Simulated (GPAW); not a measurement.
# How little is enough? Convergence of the optics of WS2 (Tungstenite)

Aim: the k-mesh of the sum at mesh points that the static response and the spectrum of WS2 (Tungstenite) need.

Program: GPAW 26.7.0. Level of theory: DFT, PBE, plane-wave PAW (GPAW data sets), scalar-relativistic, RPA, optical limit. Results are calculated unless marked as measured.

The database entry behind the starting cell differs from later determinations by our own check (an axis about 1.4 % long against later determinations), so it need not match the best structure at ambient conditions.

### 1. The starting structure

It takes space group P6_3/mmc (No. 194, hexagonal). The conventional cell has a = 3.180 Å, b = 3.180 Å, c = 12.500 Å, α = 90.00°, β = 90.00°, γ = 120.00°. Nearest to W lie 6 S at 2.41 Å. Nearest to S lie 3 W at 2.41 Å. Farther neighbours and most contacts between anions are not listed.

### 2. Ground state

First the ground state: is it a metal or has it a gap?

Input file gs.py:

```python
from ase import Atoms
from ase.dft.bandgap import bandgap
from gpaw import GPAW, PW, FermiDirac

atoms = Atoms(['W', 'W', 'S', 'S', 'S', 'S'],
              cell=[[3.179999999980, 0.000000000000, 0.000000000000],
                    [-1.589999999990, 2.753960784017, 0.000000000000],
                    [0.000000000000, 0.000000000000, 12.500000000000]],
              scaled_positions=[[0.666666666667, 0.333333333333, 0.750000000000],
                                [0.333333333333, 0.666666666667, 0.250000000000],
                                [0.666666666667, 0.333333333333, 0.375000000000],
                                [0.333333333333, 0.666666666667, 0.875000000000],
                                [0.666666666667, 0.333333333333, 0.125000000000],
                                [0.333333333333, 0.666666666667, 0.625000000000]],
              pbc=[True, True, True])
atoms.calc = GPAW(mode=PW(550), xc='PBE', kpts={'size': (9, 9, 2), 'gamma': True},
                  occupations=FermiDirac(0.05), maxiter=150, txt='gs.txt')
print('energy (eV)', atoms.get_potential_energy())
print('Fermi level (eV)', atoms.calc.get_fermi_level())
print('valence electrons', atoms.calc.get_number_of_electrons())
print('gap (eV)', bandgap(atoms.calc, output=None)[0])
print('direct gap (eV)', bandgap(atoms.calc, direct=True, output=None)[0])
atoms.calc.write('gs.gpw')
```

Command:

```bash
$ OMP_NUM_THREADS=1 python gs.py
```

Numbers of over 12 decimals in the logs are rounded to 6 here.

What it wrote:

```text
__  _  _
 | _ |_)|_||  |
 |__||  | ||/\| - 26.7.0

Versions:
  Python: 3.12.14
  ASE:    3.29.0
  Numpy:  2.5.5
  Scipy:  1.18.1
  Libxc:  7.0.0

Input parameters:
  mode=PW(ecut=550.0),
  kpts=MonkhorstPack(size=(9, 9, 2), gamma=True),
  maxiter=150,
  occupations=Occupations(name='fermi-dirac', width=0.05, fixmagmom=False),
  xc=XC(name='PBE')

Diagonalizing LCAO Hamiltonian
Converting LCAO to pw mode

        S

[...]
|         33 |        10.941 |     0.000 |
|        ... |               |           |
|         35 |        13.282 |     0.000 |

Gap: 1.141 eV
Transition (v -> c):
  (s=0, k=0, n=25, [0.00, 0.00, 0.00]) -> (s=0, k=8, n=26, [0.33, -0.11, 0.00])
Direct/indirect transitions are different
Direct gap: 1.736 eV
Transition at: (s=0, k=12, n=25, [0.33, 0.33, 0.00])

--- standard output ---
energy (eV) -44.447845
Fermi level (eV) 8.945568
valence electrons 52.0
gap (eV) 1.141471
direct gap (eV) 1.736473
[key lines of the parts left out:]
Converged in 10 steps
Free energy:     -44.447845
dipole moment: (0.000004, 0.000006, 0.000029)  # |e|*Ang
```

It took 48 s on 1 thread of Arm Neoverse V2, shared host; peak memory 0.22 GiB.

There is a gap, 1.14 eV on this mesh (points off the mesh can give less), so no carriers' term is needed.

### 3. Bands for the response

At the fixed density, many empty bands are solved on the mesh of the response, since the spectrum sums over them.

Input file nscf.py:

```python
from ase.dft.bandgap import bandgap
from gpaw import GPAW, FermiDirac

calc = GPAW('gs.gpw').fixed_density(kpts={'size': (12, 12, 3), 'gamma': True}, nbands=90, convergence={'bands': 84},
                                    occupations=FermiDirac(0.001), txt='nscf.txt')
print('gap (eV)', bandgap(calc, output=None)[0])
print('direct gap (eV)', bandgap(calc, direct=True, output=None)[0])
print('top band over the Fermi level (eV)', min(calc.get_eigenvalues(kpt=k)[83] for k in range(len(calc.get_ibz_k_points()))) - calc.get_fermi_level())
calc.write('full.gpw', mode='all')
```

Command:

```bash
$ OMP_NUM_THREADS=1 python nscf.py
```

What it wrote:

```text
Diagonalizing LCAO Hamiltonian
Converting LCAO to pw mode
convergence criteria:
- Maximum integral of absolute [eigenst]ate change: 4e-08 eV^2 / valence electron
maximum number of iterations: 150

SCF iterations
|iter     |      energy | eigst |  dens |
|iter:   1||             | +3.52 |       |
|iter:   2||             | +2.30 |       |
|iter:   3||             | +1.35 |       |
[...]
|iter:  18||             | -7.15 |       |
|iter:  19||             | -7.37 |       |
|iter:  20||             | -7.56c|       |
SCF steps: 20
  __  _  _
 | _ |_)|_||  |
 |__||  | ||/\| - 26.7.0

Versions:
  Python: 3.12.14
  ASE:    3.29.0
  Numpy:  2.5.5
  Scipy:  1.18.1
  Libxc:  7.0.0

Input parameters:
  mode=PW(ecut=550.0),
  convergence={'bands': 84},
  gpts=array([18, 18, 70]),
  kpts=MonkhorstPack(size=(12, 12, 3), gamma=True),
  maxiter=150,
  nbands=90,
  occupations=Occupations(name='fermi-dirac', width=0.001, fixmagmom=False),
  parallel={},
  xc=XC(name='PBE')

--- standard output ---
gap (eV) 1.045064
direct gap (eV) 1.736473
top band over the Fermi level (eV) 27.762864
```

The job ended after 7.7 min (1 thread; peak memory 0.46 GiB).

### 4. Dielectric function, RPA

Transitions between filled and empty bands, summed over the zone, give the optical response, so mesh, band count and broadening shape it.

The induced potential is part of this response.

Input file df.py:

```python
from gpaw.response.df import DielectricFunction

df = DielectricFunction('full.gpw', frequencies={'type': 'nonlinear', 'domega0': 0.03, 'omega2': 8},
                        ecut=70,
                        eta=0.12,
                        nbands=84,
                        txt='df.txt')
for direction in ['x', 'z']:
    df.get_dielectric_function(xc='RPA', direction=direction, filename=f'df_{direction}.csv')
```

Command:

```bash
$ OMP_NUM_THREADS=1 python df.py
```

What it wrote:

```text
Using integrator: PointIntegrator
NonLinearFrequencyDescriptor(from 0.000 to 105.287 eV, 545 points)
Nonperiodic BCs:  [False False False]
Using integrator: PointIntegrator
NonLinearFrequencyDescriptor(from 0.000 to 105.287 eV, 545 points)
Nonperiodic BCs:  [False False False]

Calculating chi0 body with:
    Ground state adapter containing:
    Number of spins: 1
    Number of kpoints: 432
    Number of irreducible kpoints: 50
    Number of completely occupied states: 26
    Number of partially occupied states: 26

    Linear response parametrization:
    q_c: [0.0, 0.0, 0.0]
[...]
Calculating chi0 optical extensions with:
    Ground state adapter containing:
    Number of spins: 1
    Number of kpoints: 432
    Number of irreducible kpoints: 50
    Number of completely occupied states: 26
    Number of partially occupied states: 26

    Linear response parametrization:
    Number of frequency points: 545
    Planewave cutoff: 70.0
    Number of bands: 84
    Number of planewaves: 149
    Broadening (eta): 0.12
Integrating chi0 head and wings.

Symmetries of q_c:
    Direct symmetries (Uq -> q): 12
    Indirect symmetries (TUq -> q): 0
In total 12 allowed symmetries.

50 groups of equivalent kpoints. 88.425926% reduction.

Integral kind: spectral function wings
```

It took 76 s on 1 thread; peak memory 0.83 GiB.

Values under the direct gap are tails of Lorentzian lines. Table of Im ε by photon energy; read off at these points:

```csv
photon energy (eV),E ∥ x,E ∥ z
0.00,0,0
0.50,0.113,0.0179
1.00,0.290,0.0412
1.50,0.926,0.0815
2.00,2.72,0.193
2.50,11.4,1.23
3.00,15.4,2.98
3.34,16.5,2.94
3.50,16.1,2.56
4.00,12.5,2.27
4.50,12.1,2.11
4.65,13.3,1.85
5.00,11.5,2.03
5.50,7.96,1.96
6.00,8.81,2.14
6.50,7.43,2.33
7.00,6.28,2.46
7.50,5.81,2.91
8.00,3.95,3.19
8.50,4.04,3.54
9.00,3.41,4.56
9.50,3.91,5.15
10.00,3.41,6.22
10.50,3.10,5.18
11.00,3.41,5.78
11.50,3.19,7.79
12.00,2.87,6.41
12.50,2.33,4.06
13.00,2.17,2.92
13.50,2.09,2.27
```

### 5. K-mesh of the sum at mesh points

A plain sum over mesh points converges slowly, because sharp features of the joint density of states are sampled at few places.

df.py, as its differences from that of step 4:

```diff
@@ -7,3 +7,3 @@
                         txt='df.txt')
-for direction in ['x', 'z']:
+for direction in ['x']:
     df.get_dielectric_function(xc='RPA', direction=direction, filename=f'df_{direction}.csv')
```

Each run of this series follows a band step on its own mesh, and only the first axis is run.

```csv
k-mesh of the sum at mesh points,electronic dielectric constant ε∞ along x,against the last (%),curve against the last (%),time,memory (GiB)
6×6×1,13,+6.18,21.5,80 s,0.81
6×6×2,12.95,+5.77,20.4,2.4 min,0.82
9×9×2,12.37,+1.09,10.8,4.3 min,0.82
12×12×3,12.26,+0.17,6.3,8.9 min,0.83
15×15×3,12.24,+0.00,0.0,13 min,0.84
```

The curve's departure is the area between Im ε of a run and of the last, over the area under the last, as far as both reach. Times are for 1 thread of Arm Neoverse V2, shared host, the bands' step included.

The Im ε has structure finer than the step of the table below, so its rows give means over 0.5 eV, whole bins alone (the curve runs from 0 to 14.0 eV). Peaks (eV: height): 6×6×1 1.88: 10.6, 2.86: 13.4, 3.89: 20.3, 5.97: 12.0; 9×9×2 1.84: 5.84, 2.78: 18.2, 3.34: 17.7, 4.79: 13.7, 9.82: 4.83; 15×15×3 3.51: 16.3.

The runs together. Im ε against photon energy; means over each step:

```csv
photon energy (eV),6×6×1,9×9×2,15×15×3
0.5,0.164,0.124,0.113
1.0,0.496,0.339,0.292
1.5,3.45,1.71,1.03
2.0,7.29,3.89,3.94
2.5,7.76,8.59,9.13
3.0,11.8,15.3,14.9
3.5,13.9,15.1,15.7
4.0,17.2,14.0,12.9
4.5,11.5,11.3,12.4
5.0,9.82,11.4,11.0
5.5,7.64,9.26,9.04
6.0,10.7,8.20,8.21
6.5,9.03,6.88,7.40
7.0,5.31,7.07,6.52
7.5,3.88,5.12,5.32
8.0,4.49,4.26,4.21
8.5,4.24,3.93,4.01
9.0,4.11,3.72,3.73
9.5,4.02,3.51,3.70
10.0,2.88,4.09,3.63
10.5,3.17,2.80,3.05
11.0,3.80,3.43,3.36
11.5,3.17,3.42,3.55
12.0,2.40,2.62,2.65
12.5,2.48,2.65,2.37
13.0,2.29,2.18,2.30
13.5,2.32,1.91,1.89
```

From 12×12×3 on, the result stays within 1 % of the last run, at 70 % of its time. The curve still moves by 6 % between the last two runs.

### 6. Summary of results

```json
{"k-mesh of the sum at mesh points": "12×12×3 (12.26, 8.9 min)"}
```

**Reading.** Settings that hold the static response within 1 %: k-mesh of the sum at mesh points: 12×12×3. The cheapest run is off by 6.2 %. The other settings weren't varied here. Convergence concerns the numerics only. Excitons and phonon-assisted transitions are missing; PBE gaps are as a rule too small, which pulls the onset down and ε∞ up. Spin-orbit coupling is left out although heavy atoms are present. The sum runs over mesh points, so small or evenly spaced maxima can still be ripples of the mesh. In this version of GPAW the matrix elements of the optical limit are incomplete, which can lower ε − 1 by up to a tenth where first-row anions or d states rule, and shift it by more in d metals.

[Machine, clock and banner lines and Python warnings are left out of the logs.]

[Logs are printed without paths, hosts, clocks, repeated set-up lines and the standing remarks that a program may print on its own settings, such as how far it seeks lower states.]

[Hosts, paths, dates, database ids (printed as entryN), source tags and the programs' standing remarks are cut or masked in the printed files.]
